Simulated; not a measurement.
# Preparing BaTiO3 (R3m) as a host crystal, part 2 of 4

Aim: the runs on the perfect crystal BaTiO3 (R3m) that a defect calculation needs first.

Plane-wave PAW DFT, PBEsol; relaxation of the host's cell and atoms; PAW set soft_1 (the session's first sound run).

So far: The structure; Host cell relaxation.

### 3. Defect free supercell relaxed in its symmetry

This cell, the one that will hold the defects, is built from the relaxed host. Its coarser k-points can move the atoms a little, so it is relaxed from the symmetric sites, as the reference for the test of stability.

This step: plane-wave PAW DFT, PBEsol; relaxation of the defect-free supercell in its symmetry; PAW set soft_1.

System of this step: BaTiO3 (R3m). It takes space group R3m (No. 160, trigonal). Conventional cell: a = 5.635 Å, b = 5.635 Å, c = 6.926 Å, α = 90.00°, β = 90.00°, γ = 120.00°. Nearest to Ba lie 12 O at 2.76 to 2.89 Å. Ti has 6 O at 1.88 to 2.12 Å nearest. Nearest to O lie 2 Ti at 1.88 to 2.12 Å and 4 Ba at 2.76 to 2.89 Å. Farther neighbours and most contacts between anions are not listed.

Input file pristine.symmetric/input.yaml:

```yaml
crystal:
  lattice:
    - [5.6352018063, 3.2534852469, 4.6171863053]
    - [-5.6352018063, 3.2534852469, 4.6171863053]
    - [0.0, -6.5069705926, 4.6171862357]
  atoms:
    - { symbol: Ba, position: [0.0002253305, 0.0002253305, 0.0002253305] }
    - { symbol: Ti, position: [0.255726656, 0.255726656, 0.255726656] }
    - { symbol: O, position: [0.2442421331, 0.4911142474, 0.2442421331] }
    - { symbol: O, position: [0.2442421331, 0.2442421331, 0.4911142474] }
    - { symbol: O, position: [0.4911142474, 0.2442421331, 0.2442421331] }
    - { symbol: Ba, position: [0.0002253305, 0.0002253305, 0.5002253305] }
    - { symbol: Ti, position: [0.255726656, 0.255726656, 0.755726656] }
    - { symbol: O, position: [0.2442421331, 0.4911142474, 0.7442421331] }
    - { symbol: O, position: [0.2442421331, 0.2442421331, 0.9911142474] }
    - { symbol: O, position: [0.4911142474, 0.2442421331, 0.7442421331] }
    - { symbol: Ba, position: [0.0002253305, 0.5002253305, 0.0002253305] }
    - { symbol: Ti, position: [0.255726656, 0.755726656, 0.255726656] }
    - { symbol: O, position: [0.2442421331, 0.9911142474, 0.2442421331] }
    - { symbol: O, position: [0.2442421331, 0.7442421331, 0.4911142474] }
    - { symbol: O, position: [0.4911142474, 0.7442421331, 0.2442421331] }
    - { symbol: Ba, position: [0.0002253305, 0.5002253305, 0.5002253305] }
    - { symbol: Ti, position: [0.255726656, 0.755726656, 0.755726656] }
    - { symbol: O, position: [0.2442421331, 0.9911142474, 0.7442421331] }
    - { symbol: O, position: [0.2442421331, 0.7442421331, 0.9911142474] }
    - { symbol: O, position: [0.4911142474, 0.7442421331, 0.7442421331] }
    - { symbol: Ba, position: [0.5002253305, 0.0002253305, 0.0002253305] }
    - { symbol: Ti, position: [0.755726656, 0.255726656, 0.255726656] }
    - { symbol: O, position: [0.7442421331, 0.4911142474, 0.2442421331] }
    - { symbol: O, position: [0.7442421331, 0.2442421331, 0.4911142474] }
    - { symbol: O, position: [0.9911142474, 0.2442421331, 0.2442421331] }
    - { symbol: Ba, position: [0.5002253305, 0.0002253305, 0.5002253305] }
    - { symbol: Ti, position: [0.755726656, 0.255726656, 0.755726656] }
    - { symbol: O, position: [0.7442421331, 0.4911142474, 0.7442421331] }
    - { symbol: O, position: [0.7442421331, 0.2442421331, 0.9911142474] }
    - { symbol: O, position: [0.9911142474, 0.2442421331, 0.7442421331] }
    - { symbol: Ba, position: [0.5002253305, 0.5002253305, 0.0002253305] }
    - { symbol: Ti, position: [0.755726656, 0.755726656, 0.255726656] }
    - { symbol: O, position: [0.7442421331, 0.9911142474, 0.2442421331] }
    - { symbol: O, position: [0.7442421331, 0.7442421331, 0.4911142474] }
    - { symbol: O, position: [0.9911142474, 0.7442421331, 0.2442421331] }
    - { symbol: Ba, position: [0.5002253305, 0.5002253305, 0.5002253305] }
    - { symbol: Ti, position: [0.755726656, 0.755726656, 0.755726656] }
    - { symbol: O, position: [0.7442421331, 0.9911142474, 0.7442421331] }
    - { symbol: O, position: [0.7442421331, 0.7442421331, 0.9911142474] }
    - { symbol: O, position: [0.9911142474, 0.7442421331, 0.7442421331] }
basis:
  ecutwfc: 420
  xc_grid: 2
hamiltonian:
  xc: pbesol
  pseudopotentials: { kind: paw, paw: { folder: soft_1 }, xc_functional: pbe }
kpoints:
  mp_grid: { grid: [1, 1, 1] }
scf:
  occupations: { method: fermi_dirac, width: 0.01 }
  max_iter: 100
  lower_state_search: "off"
output:
  forces: true
relax:
  f_tol: 0.015
  max_steps: 60
  escape_saddle: false
checkpoint:
  write: "../pristine.symmetric.run"
  compress: false
  write_wavefunctions: false
  write_every: 100000
```

Started as:

```
dft run input.yaml --threads 4 --pin off --max-ram 17899MiB --backend cpu --events-out ev --progress --plain --runs-dir out
```

Numbers of over 12 decimals in the logs are rounded to 6 here.

Log:

```text
[...]
Crystal: 40 atoms, lattice volume = 507.910 Å³
Basis set: ecut = 420 eV, 9861 PW (Γ), exchange–correlation on 108×108×108 points (8 copies of the dense FFT grid, shifted against one another)
Bands: 200, of which v1, the nominal top of the filled ones, is band 160 counted from 1 (159 counted from 0)
Symmetry: 48 space group operations
[...]
k-points: 1
[...]
SCF iter   1: F=—  HF=-80220.667614 eV  |F-HF|=—  |Δ(HF+E_count)|=         —  Δρ=5.50e-2  dr2=1.61e1  ethr=3.10e-3  ⟨swp⟩=6.0  Hψ=770  notcnv=0  defer=3
[...]
SCF iter   7: F=-80217.188660 eV  HF=-80217.188660 eV  |F-HF|=5.20e-8  |Δ(HF+E_count)|=   3.43e-6  Δρ=1.01e-5  dr2=3.07e-7  ethr=1.76e-9  ⟨swp⟩=3.0  Hψ=524  notcnv=0
SCF 1 converged in 7 iterations: F = -80217.188660 eV  dr2 = 3.07e-7
[...]
relax step   1: F+E_penalty+E_count = -80217.18866029 eV  Δ(F+E_penalty+E_count) = +0.000e0 eV  max|allowed force component| = 2.298e0 eV/Å  Δτ_max = 0.0000 Å  (7 SCF iters, dr2 threshold 5.63e-6 eV, accepted)
[...]
relax step   2: F+E_penalty+E_count = -80218.22913938 eV  Δ(F+E_penalty+E_count) = -1.040e0 eV  max|allowed force component| = 1.402e0 eV/Å  Δτ_max = 0.0661 Å  (6 SCF iters, dr2 threshold 1.00e-4 eV, accepted)
relax step   3: F+E_penalty+E_count = -80216.70965281 eV  Δ(F+E_penalty+E_count) = +1.519e0 eV  max|allowed force component| = 2.690e0 eV/Å  Δτ_max = 0.1632 Å  (6 SCF iters, dr2 threshold 1.00e-4 eV, rejected (line search))
relax step   4: F+E_penalty+E_count = -80218.90334485 eV  Δ(F+E_penalty+E_count) = -6.742e-1 eV  max|allowed force component| = 2.479e-1 eV/Å  Δτ_max = 0.0427 Å  (8 SCF iters, accepted)
relax step   5: F+E_penalty+E_count = -80218.87019735 eV  Δ(F+E_penalty+E_count) = +3.315e-2 eV  max|allowed force component| = 3.768e-1 eV/Å  Δτ_max = 0.0740 Å  (6 SCF iters, dr2 threshold 3.84e-6 eV, rejected (line search))
relax step   6: F+E_penalty+E_count = -80218.94766119 eV  Δ(F+E_penalty+E_count) = -4.432e-2 eV  max|allowed force component| = 2.126e-2 eV/Å  Δτ_max = 0.0336 Å  (6 SCF iters, accepted)
relax step   7: F+E_penalty+E_count = -80218.94765190 eV  Δ(F+E_penalty+E_count) = +9.283e-6 eV  max|allowed force component| = 4.288e-2 eV/Å  Δτ_max = 0.0023 Å  (6 SCF iters, rejected (line search))
SCF iter   1: F=—  HF=-80218.948300 eV  |F-HF|=—  |Δ(HF+E_count)|=         —  Δρ=2.38e-4  dr2=3.15e-4  ethr=4.97e-7  ⟨swp⟩=2.0  Hψ=364  notcnv=0  defer=34
[...]
SCF iter   6: F=-80218.947950 eV  HF=-80218.947950 eV  |F-HF|=1.02e-10  |Δ(HF+E_count)|=   1.09e-9  Δρ=2.45e-7  dr2=4.06e-10  ethr=1.90e-12  ⟨swp⟩=1.0  Hψ=490  notcnv=0
SCF 8 converged in 6 iterations: F = -80218.947950 eV  dr2 = 4.06e-10
relax step   8: F+E_penalty+E_count = -80218.94794968 eV  Δ(F+E_penalty+E_count) = -2.885e-4 eV  max|allowed force component| = 4.809e-3 eV/Å  Δτ_max = 0.0011 Å  (6 SCF iters, accepted)
SCF converged after 6 iterations
Free energy (F): -80218.947950 eV
[...]
Internal energy: -80218.947950 eV  (E = F + TS)
E sigma→0 (E₀):  -80218.947950 eV
Fermi energy:    11.732144 eV
[...]
--- Forces (eV/Å), atoms counted from 1 ---
  atom   1  Ba     0.00000000     0.00000000    -0.00480834
  atom   2  Ti    -0.00000000     0.00000000    -0.00388669
  atom   3  O      0.00126664    -0.00073129     0.00289879
  atom   4  O      0.00000000     0.00146259     0.00289879
  atom   5  O     -0.00126664    -0.00073129     0.00289879
  atom   6  Ba     0.00000000     0.00000000    -0.00480834
  atom   7  Ti    -0.00000000     0.00000000    -0.00388669
  atom   8  O      0.00126664    -0.00073129     0.00289879
  atom   9  O      0.00000000     0.00146259     0.00289879
  atom  10  O     -0.00126664    -0.00073129     0.00289879
  atom  11  Ba     0.00000000     0.00000000    -0.00480834
  atom  12  Ti    -0.00000000     0.00000000    -0.00388669
  atom  13  O      0.00126664    -0.00073129     0.00289879
  atom  14  O      0.00000000     0.00146259     0.00289879
  atom  15  O     -0.00126664    -0.00073129     0.00289879
  atom  16  Ba     0.00000000     0.00000000    -0.00480834
  atom  17  Ti    -0.00000000     0.00000000    -0.00388669
  atom  18  O      0.00126664    -0.00073129     0.00289879
  atom  19  O      0.00000000     0.00146259     0.00289879
  atom  20  O     -0.00126664    -0.00073129     0.00289879
  atom  21  Ba     0.00000000     0.00000000    -0.00480834
  atom  22  Ti    -0.00000000     0.00000000    -0.00388669
  atom  23  O      0.00126664    -0.00073129     0.00289879
  atom  24  O      0.00000000     0.00146259     0.00289879
  atom  25  O     -0.00126664    -0.00073129     0.00289879
  atom  26  Ba     0.00000000     0.00000000    -0.00480834
  atom  27  Ti    -0.00000000     0.00000000    -0.00388669
  atom  28  O      0.00126664    -0.00073129     0.00289879
  atom  29  O      0.00000000     0.00146259     0.00289879
  atom  30  O     -0.00126664    -0.00073129     0.00289879
  atom  31  Ba     0.00000000     0.00000000    -0.00480834
  atom  32  Ti    -0.00000000     0.00000000    -0.00388669
  atom  33  O      0.00126664    -0.00073129     0.00289879
  atom  34  O      0.00000000     0.00146259     0.00289879
  atom  35  O     -0.00126664    -0.00073129     0.00289879
  atom  36  Ba     0.00000000     0.00000000    -0.00480834
  atom  37  Ti    -0.00000000     0.00000000    -0.00388669
  atom  38  O      0.00126664    -0.00073129     0.00289879
  atom  39  O      0.00000000     0.00146259     0.00289879
  atom  40  O     -0.00126664    -0.00073129     0.00289879
  max |Σ_I F_I| component: 1.07e-5 eV/Å
--- Relaxed structure (8 steps of the walk, 5 accepted, 0 SCFs on fresh bases) ---
  F+E_penalty+E_count = -80218.94794968 eV   max|allowed force component| = 4.809e-3 eV/Å
  atoms:
    - { symbol: Ba, position: [0.004515, 0.004515, 0.004515] }
    - { symbol: Ti, position: [0.263530, 0.263530, 0.263530] }
    - { symbol: O, position: [0.239214, 0.489078, 0.239214] }
    - { symbol: O, position: [0.239214, 0.239214, 0.489078] }
    - { symbol: O, position: [0.489078, 0.239214, 0.239214] }
    - { symbol: Ba, position: [0.004515, 0.004515, 0.504515] }
    - { symbol: Ti, position: [0.263530, 0.263530, 0.763530] }
    - { symbol: O, position: [0.239214, 0.489078, 0.739214] }
    - { symbol: O, position: [0.239214, 0.239214, 0.989078] }
    - { symbol: O, position: [0.489078, 0.239214, 0.739214] }
    - { symbol: Ba, position: [0.004515, 0.504515, 0.004515] }
    - { symbol: Ti, position: [0.263530, 0.763530, 0.263530] }
    - { symbol: O, position: [0.239214, 0.989078, 0.239214] }
    - { symbol: O, position: [0.239214, 0.739214, 0.489078] }
    - { symbol: O, position: [0.489078, 0.739214, 0.239214] }
    - { symbol: Ba, position: [0.004515, 0.504515, 0.504515] }
    - { symbol: Ti, position: [0.263530, 0.763530, 0.763530] }
    - { symbol: O, position: [0.239214, 0.989078, 0.739214] }
    - { symbol: O, position: [0.239214, 0.739214, 0.989078] }
    - { symbol: O, position: [0.489078, 0.739214, 0.739214] }
    - { symbol: Ba, position: [0.504515, 0.004515, 0.004515] }
    - { symbol: Ti, position: [0.763530, 0.263530, 0.263530] }
    - { symbol: O, position: [0.739214, 0.489078, 0.239214] }
    - { symbol: O, position: [0.739214, 0.239214, 0.489078] }
    - { symbol: O, position: [0.989078, 0.239214, 0.239214] }
    - { symbol: Ba, position: [0.504515, 0.004515, 0.504515] }
    - { symbol: Ti, position: [0.763530, 0.263530, 0.763530] }
    - { symbol: O, position: [0.739214, 0.489078, 0.739214] }
    - { symbol: O, position: [0.739214, 0.239214, 0.989078] }
    - { symbol: O, position: [0.989078, 0.239214, 0.739214] }
    - { symbol: Ba, position: [0.504515, 0.504515, 0.004515] }
    - { symbol: Ti, position: [0.763530, 0.763530, 0.263530] }
    - { symbol: O, position: [0.739214, 0.989078, 0.239214] }
    - { symbol: O, position: [0.739214, 0.739214, 0.489078] }
    - { symbol: O, position: [0.989078, 0.739214, 0.239214] }
    - { symbol: Ba, position: [0.504515, 0.504515, 0.504515] }
    - { symbol: Ti, position: [0.763530, 0.763530, 0.763530] }
    - { symbol: O, position: [0.739214, 0.989078, 0.739214] }
    - { symbol: O, position: [0.739214, 0.739214, 0.989078] }
    - { symbol: O, position: [0.989078, 0.739214, 0.739214] }
```

Elapsed: 16 s, on 4 threads of Arm Neoverse V1, shared host; peak memory 0.66 GiB; 56 s of CPU time.

Step by step:

| step | energy less that of the first step (eV) | largest force component (eV/Å) |
| --- | --- | --- |
| 1 | 0.0000 | 2.2981 |
| 2 | -1.0405 | 1.4024 |
| 3 | 0.4790 | 2.6896 |
| 4 | -1.7147 | 0.2479 |
| 5 | -1.6815 | 0.3768 |
| 6 | -1.7590 | 0.0213 |
| 7 | -1.7590 | 0.0429 |
| 8 | -1.7593 | 0.0048 |

Relaxation steps 3, 5, 7 were tried and not accepted.

The run keeps the 48 symmetry operations that it works with, so distortions that break them were not tested.

The atoms that moved most (Å):

```csv
atom,dx,dy,dz,length
Ti27,0.000,0.000,0.108,0.108
Ti17,0.000,0.000,0.108,0.108
Ti37,0.000,0.000,0.108,0.108
Ti12,0.000,0.000,0.108,0.108
Ti22,0.000,0.000,0.108,0.108
Ti2,0.000,0.000,0.108,0.108
Ti32,0.000,0.000,0.108,0.108
Ti7,0.000,0.000,0.108,0.108
```

Final coordinates:

```xyz
40
Lattice="5.6352 3.2535 4.6172 -5.6352 3.2535 4.6172 0.0000 -6.5070 4.6172" Properties=species:S:1:pos:R:3 pbc="T T T"
Ba    0.0000    0.0000    0.0625
Ti    0.0000    0.0000    3.6503
O    -1.4080    0.8129    4.4672
O     0.0000   -1.6259    4.4672
O     1.4080    0.8129    4.4672
Ba    0.0000   -3.2535    2.3711
Ti    0.0000   -3.2535    5.9589
O    -1.4080   -2.4406    6.7757
O     0.0000   -4.8793    6.7757
O     1.4080   -2.4406    6.7757
Ba   -2.8176    1.6267    2.3711
Ti   -2.8176    1.6267    5.9589
O    -4.2256    2.4397    6.7757
O    -2.8176    0.0009    6.7757
O    -1.4096    2.4397    6.7757
Ba   -2.8176   -1.6267    4.6797
Ti   -2.8176   -1.6267    8.2675
O    -4.2256   -0.8138    9.0843
O    -2.8176   -3.2526    9.0843
O    -1.4096   -0.8138    9.0843
Ba    2.8176    1.6267    2.3711
Ti    2.8176    1.6267    5.9589
O     1.4096    2.4397    6.7757
O     2.8176    0.0009    6.7757
O     4.2256    2.4397    6.7757
Ba    2.8176   -1.6267    4.6797
Ti    2.8176   -1.6267    8.2675
O     1.4096   -0.8138    9.0843
O     2.8176   -3.2526    9.0843
O     4.2256   -0.8138    9.0843
Ba    0.0000    3.2535    4.6797
Ti    0.0000    3.2535    8.2675
O    -1.4080    4.0664    9.0843
O     0.0000    1.6276    9.0843
O     1.4080    4.0664    9.0843
Ba    0.0000    0.0000    6.9883
Ti    0.0000    0.0000   10.5761
O    -1.4080    0.8129   11.3929
O     0.0000   -1.6259   11.3929
O     1.4080    0.8129   11.3929
```

The relaxation ends 44 meV an atom lower, with a largest force component of 0.0048 eV/Å.

(Continued in part 3 of 4.)

[Logs are printed without paths, hosts, clocks, repeated set-up lines and the standing remarks that a program may print on its own settings, such as how far it seeks lower states.]

[Hosts, paths, dates, database ids (printed as entryN), source tags and the programs' standing remarks are cut or masked in the printed files.]

[Runs of the host that timed out are not shown.]

[For some hosts the program warned that the k-mesh of the response run may be too coarse for force constants and the static dielectric constant; such warnings are not always shown.]
